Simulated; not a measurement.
# The gap of ZrSe2 (P-3m1): a ladder of methods and an error budget, part 2 of 2

Wanted: the gap of ZrSe2 (P-3m1) by functionals, hybrids and G0W0, carried to the basis limit, with what remains uncertain.

Density functionals, hybrids, G0W0, plane waves, PAW. Known limits of the many-body steps: not at the basis limit; no spin-orbit coupling; coarse k mesh.

So far. Step 11 (G0W0@PBE, 6×6×2 mesh, 225 empty bands, screening to 120 …): Against the run with 6×6×4 mesh, 225 empty bands, screening to 120 eV, PAW set soft_1 files, the gap moves by −0.008 eV. Step 12 (G0W0@HSE06, 6×6×4 mesh, 225 empty bands, screening to …): Against the run with 6×6×4 mesh, 225 empty bands, screening to 120 eV, PAW set soft_1 files on PBE, the gap moves by +0.19 eV, while the start moved by +0.65 eV.

In doubt: masses and optical values from hybrid runs of this build are listed as unsure (steps 12, 15), which bears on the screening that GW takes from such a start.

### Step 13. G0W0@PBE, 6×6×4 mesh, 225 empty bands, screening to 120 eV, plasmon pole, PAW set soft_1 files

A plasmon pole stands in for the full frequency dependence of the screening; this run shows what that costs in accuracy.

This step: G0W0 on PBE, plane waves, PAW; PAW set soft_1.

Input file input.yaml:

```yaml
crystal:
  lattice:
    - [3.766, 0.0, 0.0]
    - [-1.883, 3.261452, 0.0]
    - [0.0, 0.0, 6.15]
  atoms:
    - { symbol: Zr, position: [0.0, 0.0, 0.0] }
    - { symbol: Se, position: [0.6666666667, 0.3333333333, 0.7419461872] }
    - { symbol: Se, position: [0.3333333333, 0.6666666667, 0.2580538128] }
kpoints:
  mp_grid: { grid: [6, 6, 4] }
hamiltonian:
  xc: pbe
  pseudopotentials: { kind: paw, paw: { folder: soft_1 } }
scf:
  occupations: { method: fixed }
gw:
  n_empty_bands: 225
  ecut_chi: 120
  qp_bands: [v2, c2]
  qp_kpoints: band_edges
  screening: { model: godby_needs }
```

On the command line:

```
dft run input.yaml --threads 3 --pin off --max-ram 92160MiB --backend cuda --events-out ev --progress --plain --runs-dir out --devices 1 --max-vram 13GiB
```

The job ended after 95 s (1 × NVIDIA H100 80GB HBM3 (shared by 6 runs) with 3 threads of AMD EPYC 7R13 (Zen 3), shared host; peak memory 1.9 GiB).

This step gave:

* bands summed: 247
* plasmon-pole fit frequency: 28.34 eV
* RPA ε∞ on this mesh (eigenvalues): 8.177, 23.31, 23.31
* plane waves in the screening matrix: 233
* G0W0 gap on the mesh: 0.8290 eV
* k of the valence top: 0, 0, 0
* k of the conduction bottom: 0, -0.5, -0.5
* starting gap on the mesh: 0.1989 eV
* least direct G0W0 gap on the computed points: 1.822 eV

Against the run with 6×6×4 mesh, 225 empty bands, screening to 120 eV, PAW set soft_1 files, the gap moves by −0.06 eV.

### Step 14. G0W0@PBE, 6×6×4 mesh, 225 empty bands, screening to 120 eV, hard PAW files

Other atomic data (hard PAW) test the pseudisation: the cutoff goes from 420 to 580 eV, with the same valence electrons.

This step: G0W0 on PBE, plane waves, PAW.

input.yaml, as its differences from that of step 13:

```diff
@@ -13,3 +13,3 @@
   xc: pbe
-  pseudopotentials: { kind: paw, paw: { folder: soft_1 } }
+  pseudopotentials: { kind: paw, source: dft }
 scf:
@@ -21,2 +21,2 @@
   qp_kpoints: band_edges
-  screening: { model: godby_needs }
+  screening: { model: contour_deformation }
```

Run time: 58 s. Hardware: 1 × NVIDIA H100 80GB HBM3 (shared by 6 runs) with 3 threads; peak memory 1.5 GiB; 92 s of CPU time.

This step gave:

| Quantity | Value |
| --- | --- |
| bands summed | 247 |
| RPA ε∞ on this mesh (eigenvalues) | 8.172, 23.30, 23.30 |
| plane waves in the screening matrix | 233 |
| G0W0 gap on the mesh | 0.8891 eV |
| k of the valence top | 0, 0, 0 |
| k of the conduction bottom | 0, -0.5, -0.5 |
| starting gap on the mesh | 0.1996 eV |
| least direct G0W0 gap on the computed points | 1.846 eV |

Against the run with 6×6×4 mesh, 225 empty bands, screening to 120 eV, PAW set soft_1 files, the gap moves by +0.0003 eV.

### Step 15. G0W0@PBE0, 6×6×4 mesh, 225 empty bands, screening to 120 eV, PAW set soft_1 files

This step: G0W0 on PBE0, plane waves, PAW; PAW set soft_1.

input.yaml, as its differences from that of step 14:

```diff
@@ -12,4 +12,4 @@
 hamiltonian:
-  xc: pbe
-  pseudopotentials: { kind: paw, source: dft }
+  xc: pbe0
+  pseudopotentials: { kind: paw, paw: { folder: soft_1 } }
 scf:
```

Wall time 56 s (1 × NVIDIA H100 80GB HBM3 (shared by 6 runs) with 3 threads); peak memory 1.9 GiB.

This step gave:

```yaml
bands_summed: 247
rpa_eps_infinity_on_this_mesh_eigenvalues: 5.121, 9.752, 9.752
plane_waves_in_the_screening_matrix: 233
g0w0_gap_on_the_mesh: 1.257 eV
k_of_the_valence_top: 0, 0, 0
k_of_the_conduction_bottom: 0, -0.5, -0.5
starting_gap_on_the_mesh: 1.484 eV
least_direct_g0w0_gap_on_the_computed_points: 2.234 eV
```

Against the run with 6×6×4 mesh, 225 empty bands, screening to 120 eV, PAW set soft_1 files on HSE06, the gap moves by +0.18 eV, while the start moved by +0.64 eV.

### Step 16. The ladder

Times are wall times on 1 × NVIDIA H100 80GB HBM3 (shared by 6 runs) with 3 threads of AMD EPYC 7R13 (Zen 3), shared host, good to a factor of about two. G0W0 rows are gaps on the mesh, lowered by the amount that the mesh misses the start's edges, a rough step that assumes the same correction there.

| level | gap (eV) | least direct gap (eV) | time |
| --- | --- | --- | --- |
| PBE | 0.21 | 1.04 | 8.3 s |
| LDA | 0.13 | 0.97 | 7.9 s |
| PBE+SOC | 0.07 | 0.89 | 16 s |
| HSE06 | 0.85 | 1.78 | 18 s |
| PBE0 | 1.51 | 2.44 | 23 s |
| G0W0@PBE (79 empty bands) | 0.74 | - | 22 s |
| G0W0@PBE (225 empty bands) | 0.89 | - | 36 s |
| G0W0@PBE (485 empty bands) | 0.95 | - | 65 s |
| G0W0@PBE (225 empty bands, 6×6×2) | 0.88 | - | 22 s |
| G0W0@HSE06 (225 empty bands) | 1.07 | - | 97 s |
| G0W0@PBE (225 empty bands, plasmon pole) | 0.83 | - | 95 s |
| G0W0@PBE (225 empty bands, hard PAW) | 0.89 | - | 58 s |
| G0W0@PBE0 (225 empty bands) | 1.26 | - | 56 s |

### Step 17. Adding up the best estimate

| term | eV | running total (eV) |
| --- | --- | --- |
| G0W0 on the mesh, top rung | 0.946 | 0.946 |
| to the limit, by a line in one over the bands through the two top rungs | +0.054 | 1.000 |
| spin-orbit change, from PBE | −0.142 | 0.858 |

Changes that are not added in, each against a run with equal bands and cutoff:

| change | eV |
| --- | --- |
| the coarser 6×6×2 mesh (change of the correction alone) | −0.003 |
| start HSE06 | +0.19 |
| plasmon pole in place of full frequency | −0.06 |
| hard PAW files | +0.0003 |
| start PBE0 | +0.37 |

### Step 18. Outcome

```json
{"PBE gap": "0.21 eV, indirect", "HSE06": "0.85 eV", "PBE0": "1.51 eV", "G0W0, top rung on the mesh": "0.95 eV", "best estimate, G0W0@PBE with spin-orbit change": "0.86 eV", "GW settings of the top rung": "6×6×4 mesh, 485 empty bands, screening to 200 eV, PAW set soft_1 files", "known limits": "one-shot GW, static lattice; coarse k mesh"}
```

What this shows: The best estimate for G0W0@PBE is 0.86 eV, indirect by PBE+SOC, against 0.07 eV at the start (both with spin-orbit coupling). The pair of rungs below gives a limit −0.01 eV away. Of the changes left open the largest, +0.37 eV, comes from starting at PBE0. Among the functionals HSE06 comes nearest: −0.15 eV from the estimate without its spin-orbit term (1.00 eV). That ranking leans on the start chosen for G0W0. The RPA ε∞ on the GW mesh averages 18.3 against 13.7 from perturbation theory, which takes a denser mesh of its own: the GW mesh overstates the screening, which tends to leave the correction low. All runs took 11 min, 69 % of it in G0W0. Against experiment, by the best estimate: the gap of 0.86 eV lies −0.34 eV from the measured 1.2 eV (indirect, quoted 2022). The calculation has static nuclei and no excitons; a measured gap holds zero-point and thermal motion, which mostly lowers it. Against the values above the computed gap that would widen the miss. An edge that is forbidden or weak in absorption could explain it, and so could too strong a screening: the start's gap is only 0.20 eV, the mesh is coarse, and one shot does not repair that. Since the estimate itself misses experiment by 0.34 eV, nearness to it is no verdict on a functional. The 6×6×4 mesh is coarse for this cell (its supercell is 23 Å along the shortest edge). The RPA ε∞ on it, from the PBE start, is 8.18 and 23.29; such meshes misread the long-range screening, most where the gap is narrow.

[Paths, hosts, dates, memory and timing lines, banners, echoed tables and standing remarks are left out of the program output.]

[Logs are printed without paths, hosts, clocks, repeated set-up lines and the standing remarks that a program may print on its own settings, such as how far it seeks lower states.]

[Runs of the session that timed out or met a known fault of the program may be left out.]

[Cells called generated may have been cut or substituted from an entry of the Crystallography Open Database or the Materials Project.]

[Hosts, paths, dates, database ids (printed as entryN), source tags and the programs' standing remarks are cut or masked in the printed files.]
